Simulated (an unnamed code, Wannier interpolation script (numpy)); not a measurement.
# Strain and the Hall conductivities of YHg, part 2 of 2

How sensitive is the Hall response of YHg to the lattice?

unnamed code; PBE, plane waves, spinors with spin–orbit coupling; Wannier interpolation.

So far. Step 7 (Interpolation on dense meshes): The model follows the run's bands within 1.5 eV of the Fermi energy to 19 meV r.m.s. and 85 meV at worst, inside the 50 and 400 meV that were set as limits. Step 7 (Interpolation on dense meshes): On the meshes from coarse to fine the spin Hall component z:xy at 100 K reads 257, 295 and 279 (hbar/e) S/cm. The last step changes it by about 6 %.

### 8. SCF on spinors, the unnamed code

Level of this step: PBE plane-wave DFT on spinors with spin-orbit coupling, PAW potentials (unnamed code).

The cell is changed (volume strain -0.060, counted from the unstrained cell), and the chain is run anew.

The cell differs from the one that the last finished run ended in (a 3.541 → 3.605 Å, b 3.541 → 3.605 Å, c 3.974 → 3.605 Å).

The input, input.yaml:

```yaml
crystal:
  lattice:
    - [3.60487688, 0.0, 0.0]
    - [0.0, 3.60487688, 0.0]
    - [0.0, 0.0, 3.60487688]
  atoms:
    - { symbol: "Y", position: [0.5, 0.5, 0.5] }
    - { symbol: Hg, position: [0.0, 0.0, 0.0] }
kpoints:
  mp_grid: { grid: [6, 6, 6] }
  band_path:
    path:
      - [0.0, 0.0, 0.0]
      - [0.0, 0.5, 0.0]
      - [0.5, 0.5, 0.0]
      - [0.0, 0.0, 0.0]
      - [0.5, 0.5, 0.5]
      - [0.0, 0.5, 0.0]
    npoints: 15
scf:
  occupations: { method: fermi_dirac, width: 0.05 }
  n_extra_bands: 23
  max_iter: 120
hamiltonian:
  xc: pbe
magnetization:
  noncollinear: true
  spin_orbit: true
output:
  write_bands: true
  eigenvalues: true
checkpoint:
  write: ck
```

Launch:

```bash
dft run input.yaml --threads 4 --pin off --max-ram 9216MiB --backend cpu --events-out ev --progress --plain --runs-dir out
```

Numbers of over 12 decimals in the logs are rounded to 6 here.

What it wrote:

```text
[...]
Crystal: 2 atoms, lattice volume = 46.846 Å³
Basis set: ecut = 420 eV, 925 PW (Γ)
Bands: 54, of which v1, the nominal top of the filled ones, is band 31 counted from 1 (30 counted from 0)
Symmetry: 48 space group operations + 48 with time reversal
[...]
k-points: 20 of 216
Projection manifold: j_resolved (fully-relativistic pseudo-atomic orbitals)
[...]
k-point 0: bands = [... 27 lower, 8.4004, 15.2897, 15.2897, 15.2897, 15.2897, 18.5387, 18.5387, 19.0432, ... 19 higher]
  k-point 1: bands = [... 27 lower, 8.3867, 14.9862, 14.9862, 15.2019, 15.2019, 17.2685, 17.2685, 17.7689, ... 19 higher]
  k-point 2: bands = [... 27 lower, 8.6313, 13.1107, 13.1107, 15.0188, 15.0188, 16.2416, 16.2416, 16.6037, ... 19 higher]
  k-point 19: bands = [... 27 lower, 12.2998, 13.0192, 13.0192, 13.0192, 13.0192, 13.2394, 13.2394, 20.2381, ... 19 higher]
[key lines of the parts left out:]
SCF converged after 8 iterations
Magnetization: |M| = 0.0000 μB,  M = (+0.0000, +0.0000, +0.0000) μB
Free energy (F): -17704.557939 eV
Fermi energy:    15.036989 eV
```

The job ended after 5 s (4 threads of Intel Xeon Platinum 8488C (Sapphire Rapids), shared host; peak memory 0.59 GiB; 19 s of CPU time).

Read from the output:

| Quantity | Value |
| --- | --- |
| Fermi energy | 15.04 eV |

The run, held to time reversal, converged; its Fermi energy lies at 15.04 eV on this program's zero.

### 9. The Wannier set

The Wannier step is made anew for this run.

Trial orbitals: Y 5s, Y 5p, Y 4d, Hg 6s, Hg 6p and Hg 5d (36 spinor functions). The windows are counted from the Fermi energy of the run before: outer to 30.4 eV above it, frozen to 3.0 eV.

input.yaml, the sections that differ from step 8:

```yaml
kpoints:
  mp_grid: { grid: [6, 6, 6] }
checkpoint:
  read: ck
output:
  wannier:
    kmesh: [4, 4, 4]
    projections:
      - { species: "Y", l: s, shell: 5 }
      - { species: "Y", l: p, shell: 5 }
      - { species: "Y", l: d, shell: 4 }
      - { species: Hg, l: s, shell: 6 }
      - { species: Hg, l: p, shell: 6 }
      - { species: Hg, l: d, shell: 5 }
    seedname: w
    disentanglement: { window: [6.11, 45.43], frozen_window: [6.11, 18.04] }
# crystal, scf, hamiltonian, magnetization: as in step 8
```

What it wrote:

```text
[...]
Crystal: 2 atoms, lattice volume = 46.846 Å³
Basis set: ecut = 420 eV, 925 PW (Γ)
Bands: 54, of which v1, the nominal top of the filled ones, is band 31 counted from 1 (30 counted from 0)
Symmetry: 48 space group operations + 48 with time reversal
[...]
k-points: 20 of 216
Projection manifold: j_resolved (fully-relativistic pseudo-atomic orbitals)
[...]
k-point 0: bands = [... 27 lower, 8.4004, 15.2897, 15.2897, 15.2897, 15.2897, 18.5387, 18.5387, 19.0432, ... 19 higher]
  k-point 1: bands = [... 27 lower, 8.3867, 14.9862, 14.9862, 15.2019, 15.2019, 17.2685, 17.2685, 17.7689, ... 19 higher]
  k-point 2: bands = [... 27 lower, 8.6313, 13.1107, 13.1107, 15.0188, 15.0188, 16.2416, 16.2416, 16.6037, ... 19 higher]
  k-point 19: bands = [... 27 lower, 12.2998, 13.0192, 13.0192, 13.0192, 13.0192, 13.2394, 13.2394, 20.2381, ... 19 higher]
[key lines of the parts left out:]
SCF converged after 2 iterations
Magnetization: |M| = 0.0000 μB,  M = (+0.0000, +0.0000, +0.0000) μB
Free energy (F): -17704.557939 eV
Fermi energy:    15.036987 eV
```

Run time: 10 s. Hardware: 4 threads; peak memory 0.81 GiB; 34 s of CPU time.

The run warns that some states missed the solver's threshold; the test on the path below shows whether that reached the model.

The run wrote the overlaps, projections and energies for the next step.

### 10. Berry-phase sums

The script again builds its own model from the overlaps and sums it.

The input, berry.in:

```
seed = w
model = projections
fermi_energy = 15.03699
temperature = 100
threads = 4
electrons = 15
meshes = 28 28 28  60 60 60  88 88 88
reduce_mesh = true
outer_window = 6.11 44.44
frozen_window = 6.11 18.04
subspace_iterations = 15
spread_steps = 150
start = atomic
l_leaves_out = 2 5  # p shells of the metals
broadening = 0.2
bands_file = bands.tsv
path = 0 0 0  0 0.5 0  0.5 0.5 0  0 0 0  0.5 0.5 0.5  0 0.5 0
check_window = 1.5
```

Launch:

```bash
python berry.py berry.in
```

What it wrote:

```text
Wannier interpolation of Berry-phase quantities

 bands 88, functions 36, k-points 64 (4 4 4), neighbours 6
 states in the outer window: 64 to 70; frozen: 16 to 22
 subspace: Omega_I = 37.2101 A^2 after 15 iterations; least singular value of the projections 8.09e-02; spread descent 150 steps; share on the trial orbitals 0.9880
 total spread 45.5044 A^2
   n      centre (A)                     spread (A^2)
   1    1.8047    0.8351    1.8018     1.5747
   2    1.8000    2.7697    1.8030     1.5746
   3    1.8025    1.8028    0.8358     1.5751
   4    1.8024    1.8019    2.7689     1.5743
   5    2.7686    1.8028    1.8022     1.5749
   6    0.8361    1.8021    1.8025     1.5746
[...]
sums are averaged over 96 operations of the point group (48 with time reversal)
 Fermi level of the model for 15 electrons at 100 K: 14.9961 eV (-41 meV from the typed one)

 bands on the path within 1.5 eV of the Fermi level: miss against the run's own, r.m.s. 26.3 meV, largest 86 meV (706 levels)
 model ready after 16 s

 anomalous Hall conductivity at the Fermi level (S/cm)
   mesh            T = 0: yz          zx          xy    |  T: yz          zx          xy       seconds   points summed
   28   28   28          0.0         0.0         0.0  |         0.0         0.0         0.0      14.9     21952
   60   60   60          0.0         0.0         0.0  |         0.0         0.0         0.0       5.4      7680
   88   88   88          0.0         0.0         0.0  |         0.0         0.0         0.0      15.9     23296
 mesh 28 28 28: spin Hall z:xy x:yz y:zx     338.5     338.5     338.5; orbital    1493.2    1493.2    1493.2; Nernst   0.000   0.000   0.000
 mesh 60 60 60: spin Hall z:xy x:yz y:zx     339.7     339.7     339.7; orbital    1494.6    1494.6    1494.6; Nernst   0.000   0.000   0.000
 mesh 88 88 88: spin Hall z:xy x:yz y:zx     341.6     341.6     341.6; orbital    1493.1    1493.1    1493.1; Nernst   0.000   0.000   0.000
 largest part removed by the averaging on the shifted mesh 28 28 28 (noise of model and mesh): ahc 1, shc 16, ohc 5

 at the Fermi level, T = 100 K: states below 15.001, density of states 2.225 /eV a cell
[...]
plasma energies xx yy zz (eV):    4.153    4.153    4.153
[...]
spin Hall conductivity ((hbar/e) S/cm); rows current, columns field
   x         0.0        0.0        0.0
             0.0        0.0      341.6
             0.0     -341.6        0.0
   y         0.0        0.0     -341.6
             0.0        0.0        0.0
           341.6        0.0        0.0
   z         0.0      341.6        0.0
          -341.6        0.0        0.0
             0.0        0.0        0.0
 orbital (atom-centred) Hall conductivity ((hbar/e) S/cm); rows current, columns field
   x         0.0        0.0        0.0
             0.0        0.0     1493.1
             0.0    -1493.1        0.0
   y         0.0        0.0    -1493.1
             0.0        0.0        0.0
          1493.1        0.0        0.0
   z         0.0     1493.1        0.0
         -1493.1        0.0        0.0
             0.0        0.0        0.0
[...]
done after 52 s
```

Run time: 53 s. Hardware: 4 threads; peak memory 0.34 GiB; 2.8 min of CPU time.

Counting electrons on the dense mesh moves the Fermi energy by -41 meV from the typed one; the mesh and smearing of the self-consistent run and the miss of the model all enter. All sums of the script use the moved value.

The model follows the run's bands within 1.5 eV of the Fermi energy to 26 meV r.m.s. and 86 meV at worst, inside the 50 and 400 meV that were set as limits.

On the meshes from coarse to fine the spin Hall component z:xy at 100 K reads 338, 340 and 342 (hbar/e) S/cm. The last step changes it by under 1 %, so at the Fermi energy the sum has settled for this model.

### 11. Trends

```tsv
run	spin Hall conductivity ((hbar/e) S/cm)	miss along the path near the Fermi energy, r.m.s. (eV)	core-minutes
unstrained	323	0.0250	4.3
axial strain +0.080	279	0.0187	4.4
volume strain -0.060	342	0.0263	4.5
```

The runs together, line z:xy. Table of spin Hall conductivity, z:xy by shift of the Fermi energy, zero at the neutral filling; values in (hbar/e) S/cm:

```tsv
shift of the Fermi energy (eV)	unstrained	axial strain +0.080	volume strain -0.060
-1.50	-6.5	42	-31.9
-1.40	-33.9	36.9	-54.5
-1.35	-49.2	41.5	-70.4
-1.25	-87.1	49.7	-94.8
-1.20	-98.2	49.6	-102
-1.10	-113	42.9	-108
-1.00	-116	26.4	-105
-0.95	-111	16.1	-98.1
-0.85	-82.7	-1.7	-68.3
-0.75	-36.5	-14	-23.5
-0.70	-12.1	-17.4	-2
-0.60	43.6	-18.7	49.2
-0.55	74.9	-11.7	77.7
-0.45	152	7.7	144
-0.35	250	32.5	241
-0.30	272	50.3	269
-0.20	310	95.4	309
-0.10	343	163	346
-0.05	348	224	356
0.00	323	279	342
0.05	239	336	276
0.10	99.6	404	143
0.20	-29.7	357	-29.9
0.30	25.9	129	34
0.35	39	-26.1	49.7
0.45	98.1	-76.3	122
0.55	212	-73.8	224
0.60	95.6	-77.4	119
0.70	17.1	-55.7	27.1
0.75	-6.5	-51.9	-4
0.85	-81.8	-26.4	-82.8
0.95	-186	-22.7	-183
1.00	-225	-29	-222
1.10	-287	-55.4	-281
1.20	-336	-98.5	-323
1.25	-361	-127	-332
1.35	-572	-207	-370
1.40	-624	-271	-453
1.50	-390	-539	-562
```

The three components z:xy, x:yz and y:zx, in (ħ/e) S/cm:

```tsv
run	z:xy	x:yz	y:zx
unstrained	323	323	323
axial strain +0.080	279	270	237
volume strain -0.060	342	342	342
```

### 12. Summary of results

```yaml
spin_hall_conductivity_z_xy_unstrained: 323 (hbar/e) S/cm
spin_hall_conductivity_z_xy_axial_strain_plus_0p080: 279 (hbar/e) S/cm
spin_hall_conductivity_z_xy_volume_strain_minus_0p060: 342 (hbar/e) S/cm
```

The component that moves most, y:zx, spans 237 to 342 (ħ/e) S/cm over the 3 runs whose values stand, and z:xy spans 279 to 342. Atoms moved with the cell and were not relaxed. Axial strain changes the main axis by the stated share at fixed volume. Only the intrinsic part is computed; wherever there are carriers, scattering adds side-jump and skew parts of either sign.

[Logs and program files are shortened in this print: banners, set-up blocks, solver, clock and traceback lines can be left out without a mark of their own.]

[Logs are printed without paths, hosts, clocks, repeated set-up lines and the standing remarks that a program may print on its own settings, such as how far it seeks lower states.]

[Hosts, paths, dates, database ids (printed as entryN), source tags and the programs' standing remarks are cut or masked in the printed files.]

[Where a cell is said to come from a database of computed structures, the database is the Materials Project.]

[Lattice constants of own cells that a recipe calls measured were typed without a cited source.]
